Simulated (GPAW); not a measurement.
# SrLiAlO3: what the settings do to the optical spectrum, part 2 of 2

How far do the settings move the optical read-outs of SrLiAlO3?

GPAW 26.7.0; DFT, RPBE, plane-wave PAW (GPAW data sets), scalar-relativistic, RPA, optical limit.

So far, electronic dielectric constant ε∞, mean over x, y and z (by symmetry where fewer were run): step 4 (dielectric function, RPA) 3.38.

## Step 8: Bootstrap kernel with scissors of 1 eV

The bootstrap kernel takes its long-range strength from the dielectric function itself, with no typed parameter.

This step: DFT, RPBE, plane-wave PAW (GPAW data sets), scalar-relativistic, linear-response TDDFT with the bootstrap kernel, optical limit (GPAW 26.7.0).

Input file df.py:

```python
from gpaw.response.df import DielectricFunction

df = DielectricFunction('full.gpw', frequencies={'type': 'nonlinear', 'domega0': 0.03, 'omega2': 8},
                        ecut=30,
                        eta=0.05,
                        nbands=40,
                        eshift=1,
                        txt='df.txt')
for direction in ['x']:
    df.get_dielectric_function(xc='Bootstrap', direction=direction, filename=f'df_{direction}.csv')
```

Launch:

```console
$ OMP_NUM_THREADS=1 python df.py
```

Numbers of over 12 decimals in the logs are rounded to 6 here.

The log of the run:

```text
Using integrator: PointIntegrator
NonLinearFrequencyDescriptor(from 0.000 to 59.487 eV, 487 points)
Nonperiodic BCs:  [False False False]
Using integrator: PointIntegrator
NonLinearFrequencyDescriptor(from 0.000 to 59.487 eV, 487 points)
Nonperiodic BCs:  [False False False]

Calculating chi0 body with:
    Ground state adapter containing:
    Number of spins: 1
    Number of kpoints: 384
    Number of irreducible kpoints: 114
    Number of completely occupied states: 16
    Number of partially occupied states: 16

    Linear response parametrization:
    q_c: [0.0, 0.0, 0.0]
[...]
Calculating chi0 optical extensions with:
    Ground state adapter containing:
    Number of spins: 1
    Number of kpoints: 384
    Number of irreducible kpoints: 114
    Number of completely occupied states: 16
    Number of partially occupied states: 16

    Linear response parametrization:
    Number of frequency points: 487
    Planewave cutoff: 30.0
    Number of bands: 40
    Number of planewaves: 31
    Broadening (eta): 0.05
Integrating chi0 head and wings.

Symmetries of q_c:
    Direct symmetries (Uq -> q): 2
    Indirect symmetries (TUq -> q): 2
In total 4 allowed symmetries.

114 groups of equivalent kpoints. 70.3125% reduction.

Integral kind: spectral function wings
```

Run time: 12 s. Hardware: 1 thread of Intel Xeon 6975P-C (Granite Rapids), shared host; peak memory 0.28 GiB.

Read-outs, printed or worked out from the files:

```
electronic dielectric constant ε∞ along x : 3.963
```

The Im ε has structure finer than the step of the table below, so its rows give means over 0.5 eV, whole bins alone (the curve runs from 0 to 21.6 eV). Peaks (eV: height): base run 4.79: 1.56, 5.27: 2.36, 7.67: 4.08, 8.77: 5.50, 15.05: 3.32; bootstrap kernel with scissors of 1 eV 5.61: 3.92, 6.23: 5.97, 7.38: 5.57, 8.15: 7.20, 8.58: 6.41, 9.68: 6.09, 15.83: 3.02.

The runs together. Table of Im ε by photon energy; means over each step:

```tsv
photon energy (eV)	base run	bootstrap kernel with scissors of 1 eV
0.5	0.00172	0.00201
1.0	0.00356	0.00415
1.5	0.00570	0.00654
2.0	0.00837	0.00940
2.5	0.0121	0.0130
3.0	0.0180	0.0180
3.5	0.0315	0.0255
4.0	0.180	0.0387
4.5	0.789	0.0713
5.0	1.32	0.457
5.5	1.80	2.29
6.0	1.71	3.47
6.5	2.31	3.94
7.0	2.55	4.04
7.5	3.44	4.97
8.0	3.44	5.49
8.5	4.30	5.80
9.0	4.52	5.14
9.5	3.84	5.53
10.0	2.84	4.06
10.5	2.55	3.11
11.0	1.76	2.43
11.5	1.67	2.09
12.0	1.48	1.58
12.5	1.33	1.61
13.0	1.61	1.44
13.5	1.78	1.47
14.0	2.13	1.84
14.5	2.57	2.06
15.0	3.11	2.46
15.5	2.45	2.81
16.0	2.01	2.81
16.5	1.95	2.02
17.0	1.85	1.65
17.5	1.56	1.65
18.0	1.48	1.53
18.5	1.22	1.28
19.0	1.19	1.22
19.5	1.09	1.03
20.0	1.17	1.02
20.5	1.24	0.958
21.0	1.09	1.07
```

ε∞ along x goes from 3.47 to 3.96, at about the same cost with the bands' step included (this step alone took 12 s, against 11 s). Kernel and scissors change together here, so their effects are mixed. The two runs hold different numbers of directions, so their times don't compare closely.

## Step 9: Coarser mesh, 6×6×4

The spectrum is a sum over the zone, so the mesh is the first thing to converge.

This step: DFT, RPBE, plane-wave PAW (GPAW data sets), scalar-relativistic, bands at fixed density (GPAW 26.7.0).

Input file nscf.py:

```python
from ase.dft.bandgap import bandgap
from gpaw import GPAW, FermiDirac

calc = GPAW('gs.gpw').fixed_density(kpts={'size': (6, 6, 4), 'gamma': True}, nbands=46, convergence={'bands': 40},
                                    occupations=FermiDirac(0.001), txt='nscf.txt')
print('gap (eV)', bandgap(calc, output=None)[0])
print('direct gap (eV)', bandgap(calc, direct=True, output=None)[0])
print('top band over the Fermi level (eV)', min(calc.get_eigenvalues(kpt=k)[39] for k in range(len(calc.get_ibz_k_points()))) - calc.get_fermi_level())
calc.write('full.gpw', mode='all')
```

Launch:

```console
$ OMP_NUM_THREADS=1 python nscf.py
```

The log of the run:

```text
Diagonalizing LCAO Hamiltonian
Converting LCAO to pw mode
convergence criteria:
- Maximum integral of absolute [eigenst]ate change: 4e-08 eV^2 / valence electron
maximum number of iterations: 150

SCF iterations
|iter     |      energy | eigst |  dens |
|iter:   1||             | +3.05 |       |
|iter:   2||             | +1.75 |       |
|iter:   3||             | +0.73 |       |
[...]
|iter:  11||             | -6.75 |       |
|iter:  12||             | -7.37 |       |
|iter:  13||             | -7.97c|       |
SCF steps: 13
  __  _  _
 | _ |_)|_||  |
 |__||  | ||/\| - 26.7.0

Versions:
  Python: 3.12.14
  ASE:    3.29.0
  Numpy:  2.5.5
  Scipy:  1.18.1
  Libxc:  7.0.0

Input parameters:
  mode=PW(ecut=400.0),
  convergence={'bands': 40},
  gpts=array([18, 18, 24]),
  kpts=MonkhorstPack(size=(6, 6, 4), gamma=True),
  maxiter=150,
  nbands=46,
  occupations=Occupations(name='fermi-dirac', width=0.001, fixmagmom=False),
  parallel={},
  xc=XC(name='RPBE')

--- standard output ---
gap (eV) 3.010109
direct gap (eV) 4.064482
top band over the Fermi level (eV) 21.907977
```

Run time: 33 s. Hardware: 1 thread; peak memory 0.21 GiB.

Against step 3 (now k-mesh 6×6×4), the gap on the k-mesh stays at 3.01 eV.

## Step 10: Dielectric function on the coarser mesh, 6×6×4

A change of the response mesh tests the sum over the zone.

This step: DFT, RPBE, plane-wave PAW (GPAW data sets), scalar-relativistic, RPA, optical limit (GPAW 26.7.0).

Input file df.py:

```python
from gpaw.response.df import DielectricFunction

df = DielectricFunction('full.gpw', frequencies={'type': 'nonlinear', 'domega0': 0.03, 'omega2': 8},
                        ecut=30,
                        eta=0.05,
                        nbands=40,
                        txt='df.txt')
for direction in ['x']:
    df.get_dielectric_function(xc='RPA', direction=direction, filename=f'df_{direction}.csv')
```

Launch:

```console
$ OMP_NUM_THREADS=1 python df.py
```

The log of the run:

```text
Using integrator: PointIntegrator
NonLinearFrequencyDescriptor(from 0.000 to 58.991 eV, 486 points)
Nonperiodic BCs:  [False False False]
Using integrator: PointIntegrator
NonLinearFrequencyDescriptor(from 0.000 to 58.991 eV, 486 points)
Nonperiodic BCs:  [False False False]

Calculating chi0 body with:
    Ground state adapter containing:
    Number of spins: 1
    Number of kpoints: 144
    Number of irreducible kpoints: 47
    Number of completely occupied states: 16
    Number of partially occupied states: 16

    Linear response parametrization:
    q_c: [0.0, 0.0, 0.0]
[...]
Calculating chi0 optical extensions with:
    Ground state adapter containing:
    Number of spins: 1
    Number of kpoints: 144
    Number of irreducible kpoints: 47
    Number of completely occupied states: 16
    Number of partially occupied states: 16

    Linear response parametrization:
    Number of frequency points: 486
    Planewave cutoff: 30.0
    Number of bands: 40
    Number of planewaves: 31
    Broadening (eta): 0.05
Integrating chi0 head and wings.

Symmetries of q_c:
    Direct symmetries (Uq -> q): 2
    Indirect symmetries (TUq -> q): 2
In total 4 allowed symmetries.

47 groups of equivalent kpoints. 67.361111% reduction.

Integral kind: spectral function wings
```

The job ended after 6.5 s (1 thread; peak memory 0.26 GiB).

Numbers from this step:

| Quantity | Value |
| --- | --- |
| electronic dielectric constant ε∞ along x | 3.472 |

The sum runs over mesh points 0.32 Å⁻¹ apart with no interpolation, so peaks are partly noise of the mesh and static values carry its error.

The Im ε has structure finer than the step of the table below, so its rows give means over 0.5 eV, whole bins alone (the curve runs from 0 to 21.6 eV). Peaks (eV: height): base run 4.79: 1.56, 5.27: 2.36, 7.67: 4.08, 8.77: 5.50, 15.05: 3.32; dielectric function on the coarser mesh, 6×6×4 4.93: 2.06, 7.44: 3.57, 7.97: 4.07, 8.58: 5.32, 9.09: 5.08, 11.56: 2.08, 14.96: 3.19.

The runs together. The Im ε by photon energy; means over each step:

```tsv
photon energy (eV)	base run	dielectric function on the coarser mesh, 6×6×4
0.5	0.00172	0.00173
1.0	0.00356	0.00359
1.5	0.00570	0.00574
2.0	0.00837	0.00846
2.5	0.0121	0.0123
3.0	0.0180	0.0186
3.5	0.0315	0.0353
4.0	0.180	0.343
4.5	0.789	0.489
5.0	1.32	1.66
5.5	1.80	1.52
6.0	1.71	1.88
6.5	2.31	2.20
7.0	2.55	2.70
7.5	3.44	3.03
8.0	3.44	3.72
8.5	4.30	4.56
9.0	4.52	4.43
9.5	3.84	3.51
10.0	2.84	3.14
10.5	2.55	2.49
11.0	1.76	1.77
11.5	1.67	1.58
12.0	1.48	1.47
12.5	1.33	1.39
13.0	1.61	1.56
13.5	1.78	1.76
14.0	2.13	2.25
14.5	2.57	2.62
15.0	3.11	2.95
15.5	2.45	2.48
16.0	2.01	2.05
16.5	1.95	2.02
17.0	1.85	1.70
17.5	1.56	1.57
18.0	1.48	1.54
18.5	1.22	1.32
19.0	1.19	1.20
19.5	1.09	0.984
20.0	1.17	1.16
20.5	1.24	1.22
21.0	1.09	1.10
```

ε∞ along x stays at 3.47, in 44 % of the base run's time with the bands' step included (this step alone took 6.5 s, against 11 s). The two runs hold different numbers of directions, so their times don't compare closely.

## Step 11: Runs side by side

Missteps, static runs and runs along another axis are left out of this table.

Times include the step that made the bands; memory is that of the last step alone.

Times are for 1 thread of Intel Xeon 6975P-C (Granite Rapids), shared host. The series side by side:

```tsv
no.	run	electronic dielectric constant ε∞ along x	time	memory (GiB)
1	dielectric function, RPA	3.470	89 s	0.28
2	fewer bands	2.981	85 s	0.28
3	scissors of 2 eV	3.051	90 s	0.28
4	bootstrap kernel with scissors of 1 eV	3.963	90 s	0.28
5	dielectric function on the coarser mesh, 6×6×4	3.472	39 s	0.26
```

## Step 12: Results

| Item | Value |
| --- | --- |
| electronic dielectric constant ε∞, mean over x, y and z (by symmetry where fewer were run) (RPA) | 3.38 |

**Reading.** ε∞, missteps apart, moves most in “bootstrap kernel with scissors of 1 eV, E ∥ x” (+14 %), “fewer bands, E ∥ x” (-14 %) and “scissors of 2 eV, E ∥ x” (-12 %). It changes by under 1 % in “dielectric function on the coarser mesh, 6×6×4, E ∥ x”. On the mesh the gap is 3.01 eV and the least direct gap 4.06 eV, so on this mesh the band edges lie at different points. Across the runs of step 11 the electronic dielectric constant ε∞ along x runs from 2.98 (fewer bands) to 3.96 (bootstrap kernel with scissors of 1 eV), while the wall time spans a factor of 2.3. In the base spectrum excitons and phonon-assisted transitions are missing; RPBE gaps are as a rule too small, which pulls the onset down and ε∞ up. Long-range and bootstrap kernels model the attraction of electron and hole only roughly. The curves end at 22 eV, about where the summed bands run out. In this version of GPAW the matrix elements of the optical limit are incomplete, which can lower ε − 1 by up to a tenth where first-row anions or d states rule, and shift it by more in d metals. In the base run the sum runs over mesh points 0.22 Å⁻¹ apart with no interpolation, so peaks are partly noise of the mesh and static values carry its error. Besides steps told in other documents, this task had 1 run with a known fault of program or setting; those not told in a step above aren't shown.

[Machine, clock and banner lines and Python warnings are left out of the logs.]

[Logs are printed without paths, hosts, clocks, repeated set-up lines and the standing remarks that a program may print on its own settings, such as how far it seeks lower states.]

[Hosts, paths, dates, database ids (printed as entryN), source tags and the programs' standing remarks are cut or masked in the printed files.]
